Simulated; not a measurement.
# Bands by layer and vacuum level of monolayer YCBr

Aim: the bands that angle-resolved photoemission would see on monolayer YCBr, and the vacuum level.

Calculated with an electronic-structure code; DFT, LDA, plane-wave PAW, default files, scalar-relativistic.

## 1. Set-up

The structure is monoclinic, space group C2/m (No. 12). Conventional cell: a = 6.987 Å, b = 3.789 Å, c = 10.151 Å, α = 90.00°, β = 99.37°, γ = 90.00°. Nearest to Y lie 5 C at 2.32 to 2.66 Å and 3 Br at 2.88 to 3.05 Å. Nearest to Br lie 3 Y at 2.88 to 3.05 Å. Nearest to C lie 1 C at 1.33 Å and 5 Y at 2.32 to 2.66 Å. Farther neighbours and most contacts between anions are not listed.

As a file:

```cif
data_structure
_symmetry_space_group_name_H-M 'C2/m'
_symmetry_Int_Tables_number 12
_cell_length_a 6.9871
_cell_length_b 3.7888
_cell_length_c 10.1508
_cell_angle_alpha 90.000
_cell_angle_beta 99.370
_cell_angle_gamma 90.000
_cell_volume 265.13
loop_
_atom_site_label
_atom_site_type_symbol
_atom_site_symmetry_multiplicity
_atom_site_Wyckoff_symbol
_atom_site_fract_x
_atom_site_fract_y
_atom_site_fract_z
_atom_site_occupancy
Y1 Y 4 i 0.90705 0.50000 0.14539 1
Br1 Br 4 i 0.79600 0.00000 0.33287 1
C1 C 4 i 0.58745 0.50000 0.03783 1
```

## 2. The crystal that the slab is cut from

The crystal itself, as given and without relaxation, is the reference for what the surface changes.

input.yaml

```yaml
crystal:
  lattice:
    - [3.4935526974, -1.89439051, 0.0]
    - [3.4935526974, 1.89439051, 0.0]
    - [-1.6526280401, 0.0, 10.0153380938]
  atoms:
    - { symbol: "Y", position: [0.40705221, 0.40705221, 0.14539004] }
    - { symbol: "Y", position: [0.59294779, 0.59294779, 0.85460996] }
    - { symbol: Br, position: [0.7960012, 0.7960012, 0.33286723] }
    - { symbol: Br, position: [0.2039988, 0.2039988, 0.66713277] }
    - { symbol: C, position: [0.08745387, 0.08745387, 0.03782593] }
    - { symbol: C, position: [0.91254613, 0.91254613, 0.96217407] }
kpoints:
  mp_grid: { grid: [12, 12, 4] }
scf:
  occupations: { method: fermi_dirac, width: 0.05 }
  n_extra_bands: 12
hamiltonian:
  xc: lda
  pseudopotentials: { kind: paw }
output:
  forces: true
  stress: true
  efg: { contact_densities: true }
  dos:
    projected: true
    de: 0.05
    e_range: [-30, 12]
    nscf_kmesh: { grid: [16, 16, 6] }
```

Started as:

```bash
> dft run input.yaml --threads 2 --pin off --max-ram 4096MiB --backend cpu --events-out ev --progress --plain --runs-dir out
```

Numbers of over 12 decimals in the logs are rounded to 6 here.

What it wrote:

```text
scf.n_extra_bands = 12 over 22 filled bands (N_el = 44.0): the run solves 34 bands
Y: output.efg is read without spin–orbit coupling, which moves field gradients at and beside such atoms by some per cent and up to a factor of two; PAW files take it under magnetization.noncollinear and magnetization.spin_orbit
Engine: dft, x86_64-unknown-linux-gnu
Pseudopotentials: kind: paw
Pseudopotential: Y, paw, valence charge 11, recommended cutoff 420 eV (normal), Y.paw
Pseudopotential: Br, paw, valence charge 7, recommended cutoff 420 eV (normal), Br.paw
Pseudopotential: C, paw, valence charge 4, recommended cutoff 420 eV (normal), C.paw
Functional definition: SPW92
  exchange = slater_x
  correlation = pw_c
Crystal: 6 atoms, lattice volume = 132.566 Å³
Basis set: ecut = 420 eV, 2605 PW (Γ)
Bands: 34, of which v1, the nominal top of the filled ones, is band 22 counted from 1 (21 counted from 0)
Symmetry: 4 space group operations
Space group: C2/m (ITA 12), of the structure as read, at distance tolerance 5.1e-5 Å
k-points: 164 of 576
Non-local potential: Y, projectors of the file, l = 0: 3, l = 1: 2, l = 2: 2, l = 3: 1
Non-local potential: Br, projectors of the file, l = 0: 2, l = 1: 2, l = 2: 2
Non-local potential: C, projectors of the file, l = 0: 2, l = 1: 2, l = 2: 1
PAW form: soft (Blöchl's): semilocal exchange-correlation on the pseudo side does not see the compensation charge
PAW frozen core: Y, regenerated for the run's functional, and the local potential with it (the file was generated under x = pbe(κ = 0.804, μ = 0.219515), c = pbe(β = 0.066725))
PAW frozen core: Br, regenerated for the run's functional, and the local potential with it (the file was generated under x = pbe(κ = 0.804, μ = 0.219515), c = pbe(β = 0.066725))
PAW frozen core: C, regenerated for the run's functional, and the local potential with it (the file was generated under x = pbe(κ = 0.804, μ = 0.219515), c = pbe(β = 0.066725))
PAW one-centre angular grid: Y, 590 points (default); XC on 64 Gauss nodes
PAW one-centre angular grid: Br, 110 points (default); XC on 64 Gauss nodes
PAW one-centre angular grid: C, 110 points (default); XC on 64 Gauss nodes
Initial density: superposition of atomic densities (neutral atoms: chi_scale 0, normalization atom), corrected by the library's trained network
Initial wavefunctions: pseudopotential atomic-orbital guess
Functional: x = slater, c = lda
SCF iter   1: F=—  HF=-13371.524303 eV  |F-HF|=—  |Δ(HF+E_count)|=         —  Δρ=5.26e-3  dr2=2.42e-2  ethr=1.77e-3  ⟨swp⟩=6.0  Hψ=25497  notcnv=0  defer=211
preconditioner: auto → LDOS  [metal: Δε(μ)=0.035 eV  Ē_g=10.291 eV  σ=0.050 eV  W_gap=0.17  n_scr=30 (ndim 8)  ℏωp=17.1 eV  f_vac=0.053  D(μ)=1.18/eV (n_scr^D=4)  β→1.0]
SCF iter   2: F=—  HF=-13371.519621 eV  |F-HF|=—  |Δ(HF+E_count)|=   4.68e-3  Δρ=1.27e-3  dr2=5.34e-3  ethr=5.51e-5  ⟨swp⟩=2.3  Hψ=10048  notcnv=0  defer=578
SCF iter   3: F=—  HF=-13371.518979 eV  |F-HF|=—  |Δ(HF+E_count)|=   6.42e-4  Δρ=6.07e-4  dr2=2.18e-3  ethr=1.21e-5  ⟨swp⟩=2.0  Hψ=6747  notcnv=0  defer=578
SCF iter   4: F=—  HF=-13371.518540 eV  |F-HF|=—  |Δ(HF+E_count)|=   4.39e-4  Δρ=2.25e-4  dr2=1.57e-4  ethr=4.96e-6  ⟨swp⟩=2.0  Hψ=6049  notcnv=0  defer=578
SCF iter   5: F=—  HF=-13371.518507 eV  |F-HF|=—  |Δ(HF+E_count)|=   3.31e-5  Δρ=4.43e-5  dr2=7.27e-6  ethr=3.57e-7  ⟨swp⟩=2.0  Hψ=6690  notcnv=0  defer=578
SCF iter   6: F=—  HF=-13371.518506 eV  |F-HF|=—  |Δ(HF+E_count)|=   1.42e-6  Δρ=8.65e-6  dr2=1.78e-7  ethr=1.65e-8  ⟨swp⟩=2.1  Hψ=6924  notcnv=0  defer=566
SCF iter   7: F=-13371.518506 eV  HF=-13371.518506 eV  |F-HF|=2.58e-9  |Δ(HF+E_count)|=   1.60e-8  Δρ=1.73e-6  dr2=4.77e-9  ethr=2.27e-10  ⟨swp⟩=11.3  Hψ=26641  notcnv=0
SCF 1 converged in 7 iterations: F = -13371.518506 eV  dr2 = 4.77e-9
  greatest PAW one-centre occupation: 0.992 electrons in one spin orbital (limit 2), on the Y atom at site 1 (counted from 0), in its partial waves of l = 0
NSCF: frozen V_eff on 418 k-points
SCF converged after 7 iterations
Free energy (F): -13371.518506 eV
Harris-Foulkes:  -13371.518506 eV  (|F-HF|=2.58e-9)
Internal energy: -13371.508463 eV  (E = F + TS)
E sigma→0 (E₀):  -13371.513484 eV
Entropy (-TS):   -0.010043 eV (-1.674 meV/atom)
Fermi energy:    7.584049 eV
--- Per-component energies (eV) ---
  E_band       = -291.181843
  E_kinetic    = 1055.690758
  E_local      = -2956.734170  (includes V_loc(G=0)·N_el)
  E_nonlocal   = 307.721683
  E_hartree    = 1090.290953
  E_xc         = -962.665839
  E_vxc        = -727.228405  (∫ρ·V_xc dr)
  E_paw        = -9952.697368  (= ΣΔE_a)
  E_vpaw       = -151.215575  (= ΣTr[D̂ρ^β])
  E_aug_tail   = 0.000020  (compensation charges beyond the density's cutoff)
  E_ewald      = -1954.312358
  E_core_change = 1.197859  (= ΣΔE_core)
  E_smearing   = -0.010043  (= −TS)
  E_closure    = -0.000000  (closes the sum)
  Σ components = -13371.518506   (vs F -13371.518506, Δ=0.00e0)
--- Forces (eV/Å), atoms counted from 1 ---
  atom   1  Y      0.02714121     0.00000000    -0.09790146
  atom   2  Y     -0.02714121     0.00000000     0.09790146
  atom   3  Br     0.00819720     0.00000000    -0.32812870
  atom   4  Br    -0.00819720     0.00000000     0.32812870
  atom   5  C     -0.38272882     0.00000000    -0.34182916
  atom   6  C      0.38272882     0.00000000     0.34182916
  max |Σ_I F_I| component: 5.55e-17 eV/Å
--- Stress (GPa, compression-positive) ---
       -4.377170       0.000000      -0.170038
        0.000000      -4.501861       0.000000
       -0.170038       0.000000      -4.161129
  P = ⅓ Tr σ = -4.3467 GPa (-43.467 kbar)
--- PAW observables at the nuclei: V_zz in 10²¹ V/m², potentials from the cell's mean, atoms counted from 1 ---
  atom   1  Y  V_zz =    -6.561184   η = 0.0938   by run symmetry: allowed
            electrostatic potential = -5713.363051 V   contact ρ = 441921.112938 e/Å³
  atom   2  Y  V_zz =    -6.561184   η = 0.0938   by run symmetry: allowed
            electrostatic potential = -5713.363051 V   contact ρ = 441921.112938 e/Å³
  atom   3  Br V_zz =    +3.484118   η = 0.0208   by run symmetry: allowed
            electrostatic potential = -4908.830776 V   contact ρ = 291864.296393 e/Å³
  atom   4  Br V_zz =    +3.484118   η = 0.0208   by run symmetry: allowed
            electrostatic potential = -4908.830776 V   contact ρ = 291864.296393 e/Å³
  atom   5  C  V_zz =    -4.765608   η = 0.0804   by run symmetry: allowed
            electrostatic potential = -415.735798 V   contact ρ = 853.247576 e/Å³
  atom   6  C  V_zz =    -4.765608   η = 0.0804   by run symmetry: allowed
            electrostatic potential = -415.735798 V   contact ρ = 853.247576 e/Å³
--- Band table (eV; the first three rows and the last of 164) ---
  k-point 0: bands = [... 18 lower, 4.5674, 4.6680, 4.8832, 7.1689, 7.3880, 8.3967, 9.5999, 10.0476, ... 8 higher]
  k-point 1: bands = [... 18 lower, 4.6182, 4.6820, 4.8532, 7.1692, 7.4359, 8.3995, 9.6205, 10.2215, ... 8 higher]
  k-point 2: bands = [... 18 lower, 4.5758, 4.7337, 4.8171, 7.1695, 7.4807, 8.4024, 9.6416, 10.4102, ... 8 higher]
  k-point 163: bands = [... 18 lower, 4.1566, 4.4302, 4.6814, 7.1155, 9.6962, 9.7821, 10.5151, 10.7668, ... 8 higher]
```

Wall time 59 s (2 threads of AMD EPYC 7R43, shared host); peak memory 1.1 GiB.

Reading the cycles: dr2 is the Hartree energy of the density residual (eV), the measure of convergence; HF is the Harris–Foulkes estimate of the energy, which meets the free energy F at convergence.

Numbers from this step:

| Property | Result |
| --- | --- |
| free energy | -13371.5185 eV |
| energy at zero smearing | -13371.5135 eV |
| smearing term TS | 0.01004 eV |
| Fermi energy | 7.584 eV |
| symmetry operations | 4 |
| pressure | -4.347 GPa |
| zero of energy | Fermi level |
| share of occupied states in no projected shell | 0.0033 of the occupied states in the window |
| DOS at the Fermi level | 1.926 states/eV/cell |

Recipe: projected DOS times atomic cross section and asymmetry factor (unpolarised light, 45° from the beam), occupied states only, Fermi edge at 20 K, a Lorentzian width of 0.2 eV growing by 0.05 eV per eV of binding energy, and a resolution of 0.2 eV. Curves are cut 10 eV under the photon energy, above any shell that the free atom's threshold puts out of reach, or at the lower edge of the window: 11.2 eV at 21.2 eV, 24.6 eV at 60 eV, 24.6 eV at 1253.6 eV, 24.6 eV at 1486.7 eV and 24.6 eV at 9251.7 eV. Matrix elements of the solid and inelastic losses aren't modelled, nor non-dipole terms, which matter above 3 keV.

Share of each shell in the spectrum's area (%), by photon energy:

```
shell  21.2 eV  60 eV  1253.6 eV  1486.7 eV  9251.7 eV
 Y 4p      0.0   33.2       58.1       58.8       55.8
 Y 4d     25.9    2.4        5.1        4.4        0.7
Br 4s      0.0    5.1       10.4       10.9       23.6
Br 4p     48.6   11.7       23.7       23.5       18.2
 C 2s      0.9   13.3        2.0        1.8        0.7
 C 2p     24.6   33.8        0.3        0.2        0.0
```

At this lattice the functional leaves a pressure of -4.3 GPa, which narrows the bands against the functional's own equilibrium. At the Fermi level the DOS is 1.93 states/eV a cell, and on the broadened curves Y 4d holds 61 % of the total there.

[end of part 1 of 4]

[Logs are printed without paths, hosts, clocks, repeated set-up lines and the standing remarks that a program may print on its own settings, such as how far it seeks lower states.]

[Hosts, paths, dates, database ids (printed as entryN), source tags and the programs' standing remarks are cut or masked in the printed files.]

[Maps of the electrostatic potential energy from the program leave out the sawtooth potential of an applied field or a dipole correction, so their vacuum need not be flat; work functions include it.]
